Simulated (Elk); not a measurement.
# MnAu: energy against a fixed spin moment

Wanted: E(M) for MnAu, to see how near it is to a magnetic instability.

Method: PBE; all-electron APW+lo, Dirac cores, scalar-relativistic bands, in Elk 11.2.3 (patched build).

**1. Starting point**

Symmetry: Pm-3m, No. 221, cubic system. Conventional cell: a = 3.208 Å, b = 3.208 Å, c = 3.208 Å, α = 90.00°, β = 90.00°, γ = 90.00°. Nearest to Mn lie 8 Au at 2.78 Å. Au has 8 Mn at 2.78 Å nearest. Farther neighbours are not listed.

The cell comes from a database of computed structures and need not be the stable phase.

The settings of this session are not all sound (see the inputs), so it shows what such settings give, not the properties of the crystal.

**2. Unconstrained state**

The free run shows where the moment settles by itself and gives the state from which the held runs start.

The last three numbers of an atom's line are a seed field in its sphere. It points against the wanted moment and shrinks by the factor reducebf each loop.

File elk.in:

```
tasks
  0

xctype
  20

rgkmax
  6.0

nempty
  14

swidth
  0.002

reducebf
  0.5

epsengy
  1e-05

maxscl
  120

lmaxi
  2

spinpol
  .true.

sppath
  './'

avec
  6.06178422636 0.00000000000 0.00000000000
  0.00000000000 6.06178422636 0.00000000000
  0.00000000000 0.00000000000 6.06178422636

atoms
  2
  'Mn.in'
  1
  0.5000000000 0.5000000000 0.5000000000   0.000000 0.000000 -0.105000
  'Au.in'
  1
  0.0000000000 0.0000000000 0.0000000000   0.000000 0.000000 0.000000

ngridk
  6 6 6
```

Started as:

```console
> OMP_NUM_THREADS=2 elk
```

Numbers of over 12 decimals in the logs are rounded to 6 here.

What it wrote:

```text
┌─────────────────────────┐
│ Elk code version 11.2.3 │
└─────────────────────────┘

All units are atomic (Hartree, Bohr, etc.)

┌─────────────────────────────────────────────────┐
│ Ground-state run starting from atomic densities │
└─────────────────────────────────────────────────┘

Lattice vectors :
   6.061784226       0.000000000       0.000000000
   0.000000000       6.061784226       0.000000000
   0.000000000       0.000000000       6.061784226

Reciprocal lattice vectors :
   1.036524078       0.000000000       0.000000000
   0.000000000       1.036524078       0.000000000
   0.000000000       0.000000000       1.036524078

Unit cell volume      :    222.7416435
Brillouin zone volume :    1.113622983

Muffin-tin inner radius fraction :   0.1000000000E-01

Nuclei treated as point charges

Species : 1 (Mn)
 parameters loaded from : Mn.in
 name : manganese
 nuclear charge    :   -25.00000000
 electronic charge :    25.00000000
 atomic mass :    100145.9370
 muffin-tin radius :    2.399842676
 number of radial points in muffin-tin :    993
 inner part over the whole radius :   0.9953916128E-02
 number on inner part of muffin-tin    :    700
 approximate nuclear radius :   0.7074591925E-04
 number of mesh points to nuclear radius :    330
 atomic positions (lattice), magnetic fields (Cartesian) :
  1 :   0.00000000  0.00000000  0.00000000    0.00000000  0.00000000 -0.10500000

Species : 2 (Au)
 parameters loaded from : Au.in
 name : gold
 nuclear charge    :   -79.00000000
 electronic charge :    79.00000000
 atomic mass :    359048.0562
 muffin-tin radius :    2.799816456
 number of radial points in muffin-tin :   1393
 inner part over the whole radius :   0.9929114881E-02
 number on inner part of muffin-tin    :   1000
 approximate nuclear radius :   0.1033733540E-03
 number of mesh points to nuclear radius :    523
 atomic positions (lattice), magnetic fields (Cartesian) :
  1 :   0.50000000  0.50000000  0.50000000    0.00000000  0.00000000  0.00000000

Total number of atoms per unit cell :    2
Total muffin-tin volume :    149.8286900
 ratio of muffin-tin to unit cell volume :   0.6726568398

Spin treatment :
 spin-polarised
 global magnetic field (Cartesian) :    0.000000000       0.000000000       0.000000000
 collinear magnetisation in z-direction

Number of Bravais lattice symmetries :   48
Number of crystal symmetries         :   48
Crystal has inversion symmetry
Real symmetric eigensolver will be used

k-point grid :      6     6     6
k-point offset :    0.000000000       0.000000000       0.000000000
k-point set is reduced with full crystal symmetry group
Total number of k-points :       20

Muffin-tin radius times maximum |G+k| :    6.000000000
 using average radius
Maximum |G+k| for APW functions       :    2.307843590
Maximum (1/2)|G+k|²                   :    2.663071019
Maximum |G| for potential and density :    12.00000000
Constant for pseudocharge density :    8
 order of it for each species :   15  15
 order of it for pair densities of each species (exact exchange by exxq0 0: 15) :    5   8
Radial integration step length :    1

G-vector grid sizes :     24    24    24
Number of G-vectors :     6619

Maximum angular momentum used for
 APW functions            :    8
 outer part of muffin-tin :    6
 inner part of muffin-tin :    2

Total nuclear charge    :   -104.0000000
Total core charge       :    58.00000000
Total valence charge    :    46.00000000
Total excess charge     :    0.000000000
Total electronic charge :    104.0000000

Effective Wigner radius, rₛ :   0.7996375080

Number of empty states         :     28
Total number of valence states :    104
Total number of core states    :     58

Third-order local-orbitals added for an l without core states : T
Total number of local-orbitals :     61

Exchange-correlation functional :     20     0     0
 Perdew-Burke-Ernzerhof, Phys. Rev. Lett. 77, 3865 (1996)
 gradient requirement :    1
 generalised gradient approximation (GGA)

Smearing type :    3
 Fermi-Dirac
Smearing width :   0.2000000000E-02
Effective electronic temperature (K) :    631.5500496

Mixing type :    3
 Broyden mixing, J. Phys. A: Math. Gen. 17, L317 (1984)

Kohn-Sham potential initialised from atomic data

┌──────────────────────────────┐
│ Self-consistent loop started │
└──────────────────────────────┘

┌─────────────────┐
│ Loop number : 1 │
└─────────────────┘

Energies :
 Fermi                       :     0.119941
 sum of occupied eigenvalues :     -12400.665045380
 electron kinetic            :      23051.105131847
 core electron kinetic       :      22058.194777743
 Coulomb                     :     -42839.738740331
 Coulomb potential           :     -34936.928048400
 nuclear-nuclear             :     -1868.1406929685
 electron-nuclear            :     -47054.774180130
 Hartree                     :      6083.1761327674
 Madelung                    :     -25371.274716131
 xc potential                :     -514.69817991341
 xc effective B-field        :    -0.176721
 external B-field            :      0.000000
 exchange                    :     -411.43442941230
 correlation                 :     -5.990924
 electron entropic           :    -0.13027446403560E-02
 total energy                :     -20206.060264805
 (external B-field energy excluded from total)

Density of states at Fermi energy :    98.94330179
 (states/Hartree/unit cell)

Estimated indirect band gap :   0.2277769832E-03
 from k-point 7 to k-point 12
Estimated direct band gap   :   0.9335012735E-02
 at k-point 13

Charges :
 core                        :    58.00000000
 valence                     :    46.00000000
 interstitial                :    2.200720297
 muffin-tins (core leakage)
  species : 1 (Mn)
   atom 1                    :    24.52123866     ( -0.2246736255E-06)
  species : 2 (Au)
   atom 1                    :    77.27804104     (  0.1114865492E-03)
 total in muffin-tins        :    101.7992797
 total calculated charge     :    104.0001521
 total charge                :    104.0000000
 error                       :   0.1521029151E-03

Moments :
 interstitial                :   0.5322113612E-01
 muffin-tins
  species : 1 (Mn)
   atom 1                    :    3.051256546
  species : 2 (Au)
   atom 1                    :   0.3687024655
 total in muffin-tins        :    3.419959011
 total moment                :    3.473180147

┌─────────────────┐
│ Loop number : 2 │
└─────────────────┘

Energies :
 Fermi                       :     0.122459
 sum of occupied eigenvalues :     -12400.936653973
 electron kinetic            :      23050.248787921
 core electron kinetic       :      22057.066570371
 Coulomb                     :     -42840.479186384
 Coulomb potential           :     -34934.547456016
 nuclear-nuclear             :     -1868.1406929685
 electron-nuclear            :     -47058.695915235
 Hartree                     :      6086.3574218197
 Madelung                    :     -25373.205458376
 xc potential                :     -516.48760014647
 xc effective B-field        :    -0.186621
 external B-field            :      0.000000
 exchange                    :     -411.44211876458
 correlation                 :     -5.990666
 electron entropic           :    -0.12108652328718E-02
 total energy                :     -20207.664394234
 (external B-field energy excluded from total)

Density of states at Fermi energy :    92.45306268
 (states/Hartree/unit cell)

Estimated indirect band gap :   0.9496362931E-03
 from k-point 9 to k-point 17
Estimated direct band gap   :   0.7254446116E-02
 at k-point 13

Charges :
 core                        :    58.00000000
 valence                     :    46.00000000
 interstitial                :    2.193265535
 muffin-tins (core leakage)
  species : 1 (Mn)
   atom 1                    :    24.39516074     ( -0.2246739026E-06)
  species : 2 (Au)
   atom 1                    :    77.41157373     (  0.1107914418E-03)
 total in muffin-tins        :    101.8067345
 total calculated charge     :    104.0001719
 total charge                :    104.0000000
 error                       :   0.1718795095E-03

Moments :
 interstitial                :   0.6468620797E-01
 muffin-tins
  species : 1 (Mn)
   atom 1                    :    3.137364413
  species : 2 (Au)
   atom 1                    :   0.3687314537
 total in muffin-tins        :    3.506095867
 total moment                :    3.570782075

RMS change in Kohn-Sham potential (target) :    3.585796447     (  0.1000000000E-05)
Absolute change in total energy (target)   :    1.604129430     (  0.1000000000E-04)

[... loops 3 to 20 left out ...]

┌──────────────────┐
│ Loop number : 21 │
└──────────────────┘

Energies :
 Fermi                       :     0.265112
 sum of occupied eigenvalues :     -12395.542676760
 electron kinetic            :      23061.155826539
 core electron kinetic       :      22058.281130755
 Coulomb                     :     -42849.791732688
 Coulomb potential           :     -34910.389049369
 nuclear-nuclear             :     -1868.1406929685
 electron-nuclear            :     -47101.887715920
 Hartree                     :      6120.2366761996
 Madelung                    :     -25394.597208004
 xc potential                :     -546.02105551425
 xc effective B-field        :    -0.288399
 external B-field            :      0.000000
 exchange                    :     -411.89262596535
 correlation                 :     -5.988256
 electron entropic           :    -0.60164127377448E-03
 total energy                :     -20206.517389905
 (external B-field energy excluded from total)

Density of states at Fermi energy :    44.48763687
 (states/Hartree/unit cell)

Estimated indirect band gap :   0.3202300528E-02
 from k-point 17 to k-point 14
Estimated direct band gap   :   0.8686437984E-02
 at k-point 15

Charges :
 core                        :    58.00000000
 valence                     :    46.00000000
 interstitial                :    1.995333772
 muffin-tins (core leakage)
  species : 1 (Mn)
   atom 1                    :    23.58123862     ( -0.2246737161E-06)
  species : 2 (Au)
   atom 1                    :    78.42342761     (  0.9825872885E-04)
 total in muffin-tins        :    102.0046662
 total calculated charge     :    104.0000960
 total charge                :    104.0000000
 error                       :   0.9602902969E-04

Moments :
 interstitial                :   0.1436068888
 muffin-tins
  species : 1 (Mn)
   atom 1                    :    3.893975174
  species : 2 (Au)
   atom 1                    :   0.6743102319E-01
 total in muffin-tins        :    3.961406197
 total moment                :    4.105013086

RMS change in Kohn-Sham potential (target) :   0.5002258992E-07 (  0.1000000000E-05)
Absolute change in total energy (target)   :   0.5190322554E-05 (  0.1000000000E-04)

Convergence targets achieved

┌──────────────────┐
│ Loop number : 22 │
└──────────────────┘

Energies :
 Fermi                       :     0.265112
 sum of occupied eigenvalues :     -12395.542681544
 electron kinetic            :      23061.155822140
 core electron kinetic       :      22058.281127497
 Coulomb                     :     -42849.791733174
 Coulomb potential           :     -34910.389049809
 nuclear-nuclear             :     -1868.1406929685
 electron-nuclear            :     -47101.887716629
 Hartree                     :      6120.2366764238
 Madelung                    :     -25394.597208270
 xc potential                :     -546.02105559999
 xc effective B-field        :    -0.288398
 external B-field            :      0.000000
 exchange                    :     -411.89262577775
 correlation                 :     -5.988256
 electron entropic           :    -0.60164414228413E-03
 total energy                :     -20206.517394626
 (external B-field energy excluded from total)

Density of states at Fermi energy :    44.48797621
 (states/Hartree/unit cell)

Estimated indirect band gap :   0.3202146920E-02
 from k-point 17 to k-point 14
Estimated direct band gap   :   0.8686289216E-02
 at k-point 15

Charges :
 core                        :    58.00000000
 valence                     :    46.00000000
 interstitial                :    1.995333772
 muffin-tins (core leakage)
  species : 1 (Mn)
   atom 1                    :    23.58123874     ( -0.2246735420E-06)
  species : 2 (Au)
   atom 1                    :    78.42342749     (  0.9825872432E-04)
 total in muffin-tins        :    102.0046662
 total calculated charge     :    104.0000960
 total charge                :    104.0000000
 error                       :   0.9602922945E-04

Moments :
 interstitial                :   0.1436063621
 muffin-tins
  species : 1 (Mn)
   atom 1                    :    3.893972790
  species : 2 (Au)
   atom 1                    :   0.6743151693E-01
 total in muffin-tins        :    3.961404307
 total moment                :    4.105010669

┌──────────────────────────────┐
│ Self-consistent loop stopped │
└──────────────────────────────┘

Wrote STATE.OUT
```

Elapsed: 96 s, on 2 threads of AMD EPYC 7R13 (Zen 3), shared host; peak memory 0.22 GiB.

Read from the output:

```
density of states at the Fermi level : 1.635 states/eV/cell
moment between the spheres           : 0.1436 μB
magnetization                        : 4.105 μB
final state                          : ferromagnetic
largest moment                       : 3.894 μB
```

After 22 cycles the largest moment stands at 3.89 μB.

**3. Moment fixed at 3.695 μB**

Holding the total moment away from its free value maps the energy around and beyond the minimum.

A uniform field is adjusted until the total moment meets the target; the run goes on from the state before.

Edit elk.in of step 2 so:

```diff
@@ -1,3 +1,3 @@
 tasks
-  0
+  1
 
@@ -30,2 +30,11 @@
 
+fsmtype
+  1
+
+momfix
+  0.000000 0.000000 3.695000
+
+taufsm
+  0.02
+
 sppath
@@ -42,3 +51,3 @@
   1
-  0.5000000000 0.5000000000 0.5000000000   0.000000 0.000000 -0.105000
+  0.5000000000 0.5000000000 0.5000000000   0.000000 0.000000 -0.000105
   'Au.in'
```

Started as:

```console
> OMP_NUM_THREADS=2 elk
```

What it wrote:

```text
┌─────────────────────────┐
│ Elk code version 11.2.3 │
└─────────────────────────┘

All units are atomic (Hartree, Bohr, etc.)

┌──────────────────────────────────────────┐
│ Ground-state run resuming from STATE.OUT │
└──────────────────────────────────────────┘

Lattice vectors :
   6.061784226       0.000000000       0.000000000
   0.000000000       6.061784226       0.000000000
   0.000000000       0.000000000       6.061784226

Species : 1 (Mn)
 muffin-tin radius :    2.399842676
 atomic positions (lattice), magnetic fields (Cartesian) :
  1 :   0.00000000  0.00000000  0.00000000    0.00000000  0.00000000  0.00000000

Species : 2 (Au)
 muffin-tin radius :    2.799816456
 atomic positions (lattice), magnetic fields (Cartesian) :
  1 :   0.50000000  0.50000000  0.50000000    0.00000000  0.00000000  0.00000000

Total number of atoms per unit cell :    2
Total muffin-tin volume :    149.8286900
 ratio of muffin-tin to unit cell volume :   0.6726568398

Spin treatment :
 spin-polarised
 global magnetic field (Cartesian) :    0.000000000       0.000000000       0.000000000
 collinear magnetisation in z-direction
 fixed spin moment (FSM) calculation, type :    1
  fixing total moment to (Cartesian) :
     0.000000000       0.000000000       3.695000000

Number of Bravais lattice symmetries :   48
Number of crystal symmetries         :   48
Crystal has inversion symmetry
Real symmetric eigensolver will be used

k-point grid :      6     6     6
k-point offset :    0.000000000       0.000000000       0.000000000
k-point set is reduced with full crystal symmetry group
Total number of k-points :       20

Muffin-tin radius times maximum |G+k| :    6.000000000
 using average radius
Maximum |G+k| for APW functions       :    2.307843590
Maximum (1/2)|G+k|²                   :    2.663071019
Maximum |G| for potential and density :    12.00000000
Constant for pseudocharge density :    8
 order of it for each species :   15  15
 order of it for pair densities of each species (exact exchange by exxq0 0: 15) :    5   8
Radial integration step length :    1

G-vector grid sizes :     24    24    24
Number of G-vectors :     6619

Maximum angular momentum used for
 APW functions            :    8
 outer part of muffin-tin :    6

Number of empty states         :     28
Total number of valence states :    104
Total number of core states    :     58

Third-order local-orbitals added for an l without core states : T
Total number of local-orbitals :     61

Exchange-correlation functional :     20     0     0
 Perdew-Burke-Ernzerhof, Phys. Rev. Lett. 77, 3865 (1996)
 gradient requirement :    1
 generalised gradient approximation (GGA)

Smearing type :    3
 Fermi-Dirac
Smearing width :   0.2000000000E-02
Effective electronic temperature (K) :    631.5500496

Mixing type :    1
 Adaptive linear mixing

Potential read in from STATE.OUT

┌──────────────────────────────┐
│ Self-consistent loop started │
└──────────────────────────────┘

[... earlier loops left out ...]

┌──────────────────┐
│ Loop number : 25 │
└──────────────────┘

Energies :
 Fermi                       :     0.248558
 sum of occupied eigenvalues :     -12395.673927012
 electron kinetic            :      23061.079794911
 core electron kinetic       :      22058.288241318
 Coulomb                     :     -42849.736395354
 Coulomb potential           :     -34910.542429737
 nuclear-nuclear             :     -1868.1406929685
 electron-nuclear            :     -47101.651356160
 Hartree                     :      6120.0556537743
 Madelung                    :     -25394.465180486
 xc potential                :     -546.02514597736
 xc effective B-field        :    -0.252868
 external B-field            :      0.000000
 exchange                    :     -411.86721572420
 correlation                 :     -5.990388
 electron entropic           :    -0.59553393370153E-03
 total energy                :     -20206.514799448
 (external B-field energy excluded from total)

Density of states at Fermi energy :    45.54981065
 (states/Hartree/unit cell)

Estimated indirect band gap :   0.2224814563E-02
 from k-point 4 to k-point 14
Estimated direct band gap   :   0.6262835808E-02
 at k-point 14

Charges :
 core                        :    58.00000000
 valence                     :    46.00000000
 interstitial                :    1.996108786
 muffin-tins (core leakage)
  species : 1 (Mn)
   atom 1                    :    23.59072645     ( -0.2246737587E-06)
  species : 2 (Au)
   atom 1                    :    78.41316476     (  0.9807672555E-04)
 total in muffin-tins        :    102.0038912
 total calculated charge     :    104.0001345
 total charge                :    104.0000000
 error                       :   0.1345377691E-03

Moments :
 interstitial                :   0.9260887972E-01
 muffin-tins
  species : 1 (Mn)
   atom 1                    :    3.630237031
  species : 2 (Au)
   atom 1                    :  -0.2785344215E-01
 total in muffin-tins        :    3.602383589
 total moment                :    3.694992469

FSM global effective field   :   0.1805721382E-01

┌──────────────────────────────┐
│ Self-consistent loop stopped │
└──────────────────────────────┘

Wrote STATE.OUT
```

Run time: 1.8 min. Hardware: 2 threads; peak memory 0.21 GiB; 3.4 min of CPU time.

Numbers from this step:

| Quantity | Value |
| --- | --- |
| magnetization | 3.695 μB |

It lies 70.6 meV a cell above the free run.

[end of part 1 of 2]

[Logs and program files are shortened in this print: banners, set-up blocks, solver, clock and traceback lines can be left out without a mark of their own.]

[Logs are printed without paths, hosts, clocks, repeated set-up lines and the standing remarks that a program may print on its own settings, such as how far it seeks lower states.]

[Hosts, paths, dates, database ids (printed as entryN), source tags and the programs' standing remarks are cut or masked in the printed files.]

[Where a cell is said to come from a database of computed structures, the database is the Materials Project.]
